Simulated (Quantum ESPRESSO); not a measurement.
# B K ELNES/XANES of YB2 (P6/mmm) from DFT, part 2 of 4

What does one-electron theory with a core hole give for the B K edge of YB2 (P6/mmm)?

Quantum ESPRESSO 7.5; X-ray absorption near-edge structure, plane-wave PAW LDA, one-electron final states by a Lanczos continued fraction.

So far. Step 2 (Ground state of the crystal): The mesh shows no gap, so the system is treated as a metal and the core electron is put at the Fermi level (neutral cell). Step 3 (Spectrum without a core hole, B atom 2): Main maxima below 24 eV (height): 0.4 eV (0.25), 7.8 eV (1.38), 9.1 eV (1.52), 11.2 eV (1.82), 12.4 eV (1.99), 14.2 eV (1.56) and 15.5 eV (1.55). A K edge sees empty p states on the absorber.

## 6. The atom with a core hole

Level of this step: all-electron atom with a core hole and its PAW potential, LDA, scalar-relativistic (Quantum ESPRESSO).

The frozen core must hold the hole, so the absorber gets a data set of its own.

B.lda-n-kjpaw-1sch.ld1.in reads:

```
&input
   title='B', zed=5., rel=1, iswitch=3, dft='PZ',
   config='1s1 2s2 2p1'
/
&inputp
   file_pseudopw='B.lda-n-kjpaw-1sch.UPF', author='',
   lpaw=.true.,
   pseudotype=3,
   lloc=-1,
   rcloc=1.2,
   which_augfun='PSQ',
   rmatch_augfun_nc=.true.,
   nlcc=.true.,
   new_core_ps=.true.,
   rcore=0.9,
   tm=.true.,
   zval=4,
   lgipaw_reconstruction=.true., use_paw_as_gipaw=.true.
/
4
2S  1  0  2.00  0.00  1.00  1.20  0.0
2S  1  0  0.00  3.00  1.00  1.20  0.0
2P  2  1  1.00  0.00  1.00  1.40  0.0
2P  2  1  0.00  1.50  1.00  1.40  0.0
```

The run is started by

```
$ ld1.x < B.lda-n-kjpaw-1sch.ld1.in > B.lda-n-kjpaw-1sch.ld1.out
```

What it wrote:

```text
     [... banner and references ...]
PAW data will be used for GIPAW calculation
     --------------------------- All-electron run ----------------------------

     B
     scalar relativistic calculation

     atomic number is  5.00
     dft =PZ   lsd =0 sic =0 latt =0  beta=0.20 tr2=1.0E-14
     Exchange-correlation= PZ
                           (   1   1   0   0   0   0   0)
     mesh =1059 r(mesh) = 101.04461 a.u. xmin = -7.00 dx = 0.01250
     1 Ry =  13.60569312 eV, c = 137.03599908

     n l     nl                  e(Ry)          e(Ha)          e(eV)
     1 0     1S 1( 1.00)       -17.0535        -8.5268      -232.0250
     2 0     2S 1( 2.00)        -1.7293        -0.8647       -23.5289
     2 1     2P 1( 1.00)        -1.3076        -0.6538       -17.7905

     final scf error:  4.4E-15 reached in  26 iterations

     Etot =     -33.644647 Ry,     -16.822323 Ha,    -457.758739 eV

     Ekin =      33.384661 Ry,      16.692330 Ha,     454.221450 eV
     Encl =     -75.747312 Ry,     -37.873656 Ha,   -1030.594678 eV
     Eh   =      13.238966 Ry,       6.619483 Ha,     180.125302 eV
     Exc  =      -4.520961 Ry,      -2.260481 Ha,     -61.510813 eV

     normalization and overlap integrals

     s(1S/1S) =  1.000000  <r> =   0.3121  <r2> =    0.1312  r(max) =   0.2051
     s(1S/2S) = -0.000100
     s(2S/2S) =  1.000000  <r> =   1.5801  <r2> =    2.9664  r(max) =   1.2720
     s(2P/2P) =  1.000000  <r> =   1.4946  <r2> =    2.7870  r(max) =   1.1086

     ------------------------ End of All-electron run ------------------------

     --------------------- Generating PAW atomic setup --------------------

      Generating local potential from pseudized AE potential:
      Matching radius rcloc =   1.2000

[...]
(   1   1   0   0   0   0   0)
     mesh =1059 r(mesh) = 101.04461 a.u. xmin = -7.00 dx = 0.01250
     1 Ry =  13.60569312 eV, c = 137.03599908

     n l     nl                  e(Ry)          e(Ha)          e(eV)
[...]
final scf error:  4.4E-15 reached in  26 iterations

     Etot =     -33.644647 Ry,     -16.822323 Ha,    -457.758739 eV

     Ekin =      33.384661 Ry,      16.692330 Ha,     454.221450 eV
     Encl =     -75.747312 Ry,     -37.873656 Ha,   -1030.594678 eV
     Eh   =      13.238966 Ry,       6.619483 Ha,     180.125302 eV
     Exc  =      -4.520961 Ry,      -2.260481 Ha,     -61.510813 eV

     normalization and overlap integrals

     s(1S/1S) =  1.000000  <r> =   0.3121  <r2> =    0.1312  r(max) =   0.2051
     s(1S/2S) = -0.000100
     s(2S/2S) =  1.000000  <r> =   1.5801  <r2> =    2.9664  r(max) =   1.2720
     s(2P/2P) =  1.000000  <r> =   1.4946  <r2> =    2.7870  r(max) =   1.1086

     ------------------------ End of All-electron run ------------------------

     ---------------------- Testing the pseudopotential ----------------------

     B
     scalar relativistic calculation

     atomic number is  5.00   valence charge is  4.00
     dft = SLA  PZ   NOGX NOGC   lsd =0 sic =0 latt =0  beta=0.20 tr2=1.0E-14
     mesh =1059 r(mesh) = 101.04461 xmin = -7.00 dx = 0.01250

     n l     nl             e AE (Ry)        e PS (Ry)    De AE-PS (Ry)
     1 0     2S   1( 2.00)       -1.72934       -1.72935        0.00001
     2 1     2P   1( 1.00)       -1.30758       -1.30759        0.00001

     eps = 4.6E-15  iter =  3

     Etot =     -33.644647 Ry,     -16.822323 Ha,    -457.758739 eV
     Etotps =   -11.680804 Ry,      -5.840402 Ha,    -158.925428 eV

     Ekin =       9.799723 Ry,       4.899861 Ha,     133.332021 eV
     Encl =     -22.224941 Ry,     -11.112471 Ha,    -302.385734 eV
     Ehrt =       5.265375 Ry,       2.632687 Ha,      71.639073 eV
     Ecxc =      -4.520960 Ry,      -2.260480 Ha,     -61.510788 eV
     (Ecc =      -0.176193 Ry,      -0.088096 Ha,      -2.397224 eV)

     ---------------------- End of pseudopotential test ----------------------
```

Run time: 0.68 s. Hardware: 1 MPI rank of Arm Neoverse V1, shared host; peak memory 0.12 GiB.

## 7. Supercell with XCH, B atom 2

The holes are 5.7 Å apart. The excited electron is kept in the cell, where it fills the lowest empty states and screens the hole.

scf.in reads:

```
&control
   calculation='scf', prefix='x', pseudo_dir='../pp', outdir='tmp', tprnfor=.true.
/
&system
   ibrav=0, nat=18, ntyp=3, nbnd=64
   ecutwfc=57, ecutrho=350
   occupations='smearing', smearing='mv', degauss=0.015
/
&electrons
   conv_thr=1.8e-07, electron_maxstep=120
   mixing_beta=0.5
/
ATOMIC_SPECIES
Y 1.0 Y.lda-spn-kjpaw.UPF
B0 1.0 B.lda-n-kjpaw-1sch.UPF
B 1.0 B.lda-n-kjpaw.UPF
CELL_PARAMETERS angstrom
  -4.95630000 2.86152114 0.00000000
  -4.95630000 -2.86152114 0.00000000
  0.00000000 0.00000000 7.69300000
ATOMIC_POSITIONS crystal
Y    0.00000000 0.00000000 0.00000000
Y    0.33333333 0.33333333 0.00000000
Y    0.00000000 0.00000000 0.50000000
Y    0.66666667 0.66666667 0.00000000
Y    0.33333333 0.33333333 0.50000000
Y    0.66666667 0.66666667 0.50000000
B0   0.00000000 0.66666667 0.25000000
B    0.33333333 0.00000000 0.25000000
B    0.00000000 0.66666667 0.75000000
B    0.66666667 0.33333333 0.25000000
B    0.33333333 0.00000000 0.75000000
B    0.66666667 0.33333333 0.75000000
B    0.33333333 0.66666667 0.25000000
B    0.66666667 0.00000000 0.25000000
B    0.33333333 0.66666667 0.75000000
B    0.00000000 0.33333333 0.25000000
B    0.66666667 0.00000000 0.75000000
B    0.00000000 0.33333333 0.75000000
K_POINTS automatic
5 5 4 0 0 0
```

The run is started by

```
$ OMP_NUM_THREADS=1 mpirun --oversubscribe --bind-to none -np 4 pw.x -nk 4 -in scf.in > scf.out
```

What it wrote:

```text
     [... banner and references ...]
[banner, memory and clock lines left out]
using ibrav=0 with symmetry is DISCOURAGED, use correct ibrav instead

     G-vector sticks info

     bravais-lattice index     =            0
     lattice parameter (alat)  =      10.8150  a.u.
     unit-cell volume          =    1472.5731 (a.u.)^3
     number of atoms/cell      =           18
     number of atomic types    =            3
     number of electrons       =       103.00
     number of Kohn-Sham states=           64
     kinetic-energy cutoff     =      57.0000  Ry
     charge density cutoff     =     350.0000  Ry
     scf convergence threshold =      1.8E-07
     mixing beta               =       0.5000
     number of iterations used =            8  plain     mixing
     Exchange-correlation= SLA  PZ   NOGX NOGC
                           (   1   1   0   0   0   0   0)

     celldm(1)=  10.814983  celldm(2)=   0.000000  celldm(3)=   0.000000
     celldm(4)=   0.000000  celldm(5)=   0.000000  celldm(6)=   0.000000

     crystal axes: (cart. coord. in units of alat)
               a(1) = (  -0.866025   0.500000   0.000000 )
               a(2) = (  -0.866025  -0.500000   0.000000 )
               a(3) = (   0.000000   0.000000   1.344215 )

     reciprocal axes: (cart. coord. in units 2 pi/alat)
               b(1) = ( -0.577350  1.000000  0.000000 )
               b(2) = ( -0.577350 -1.000000  0.000000 )
               b(3) = (  0.000000  0.000000  0.743929 )

     ../pp/Y.lda-spn-kjpaw.UPF
     Pseudo is Projector augmented-wave + core cor, Zval = 11.0
     Shape of augmentation charge: PSQ
     Using radial grid of 1223 points,  6 beta functions with:
[...]
iteration # 11     ecut=    57.00 Ry     beta= 0.50
     Davidson diagonalization with overlap
     ethr =  3.83E-10,  avg # of iterations =  2.9

     End of self-consistent calculation

          k = 0.0000 0.0000 0.0000 ( 10673 PWs)   bands (ev):

   -29.0662 -29.0524 -28.9183 -28.9183 -28.9065 -28.9065  -9.6227  -9.4769
    -9.4662  -9.4662  -9.4549  -9.4247  -9.4141  -9.4141  -9.4037  -9.2752
    -9.2735  -9.2735  -9.0368  -9.0368  -8.7149  -8.7149  -8.6950  -8.6950
[...]
11.1936  11.1944  11.2644  12.0143  12.0143  14.3875  14.3875  14.8452
    14.8452  14.9977  15.0073  15.0074  15.0944  15.1214  16.6670  17.0259

     [... bands of 14 further k-points ...]

     the Fermi energy is    12.0213 ev

!    total energy              =   -1784.25415183 Ry
     total all-electron energy =    -41156.749929 Ry
     estimated scf accuracy    <       0.00000002 Ry
     smearing contrib. (-TS)   =      -0.00125353 Ry
     internal energy E=F+TS    =   -1784.25289830 Ry

     The total energy is F=E-TS. E is the sum of the following terms:
     one-electron contribution =      -6.53223734 Ry
     hartree contribution      =      62.43451604 Ry
     xc contribution           =    -143.22788253 Ry
     ewald contribution        =    -482.53611679 Ry
     one-center paw contrib.   =   -1214.39117768 Ry

     convergence has been achieved in  11 iterations

     Forces acting on atoms (cartesian axes, Ry/au):

     atom    1 type  1   force =     0.00950377    0.00548700   -0.00299154
     atom    2 type  1   force =    -0.00000000   -0.01097401   -0.00299154
     atom    3 type  1   force =     0.00950377    0.00548700    0.00299154
[...]
atom   17 type  3   force =    -0.00000000    0.00160781    0.00000000
     atom   18 type  3   force =    -0.00139240   -0.00080390    0.00000000

     Total force =     0.047495     Total SCF correction =     0.000195

     XML data file, charge density, pseudopotentials, collected wavefunctions
```

Elapsed: 99 s, on 4 MPI ranks; peak memory 0.36 GiB.

Energy with the hole: -559966.110 eV, cores included.

(Part 2 of 4 ends here.)

[Banner, clock and machine lines of the logs are left out without a mark of their own.]

[Logs are printed without paths, hosts, clocks, repeated set-up lines and the standing remarks that a program may print on its own settings, such as how far it seeks lower states.]

[Hosts, paths, dates, database ids (printed as entryN), source tags and the programs' standing remarks are cut or masked in the printed files.]

[Lists of maxima count a maximum above −3 eV only where it reaches 4 % of the highest in the window and stands out from its surroundings by 2 % of it (1.5 % where it reaches 55 %); shoulders and weaker maxima are passed over, and of the rest the first, up to two pre-edge ones and the few strongest are named.]
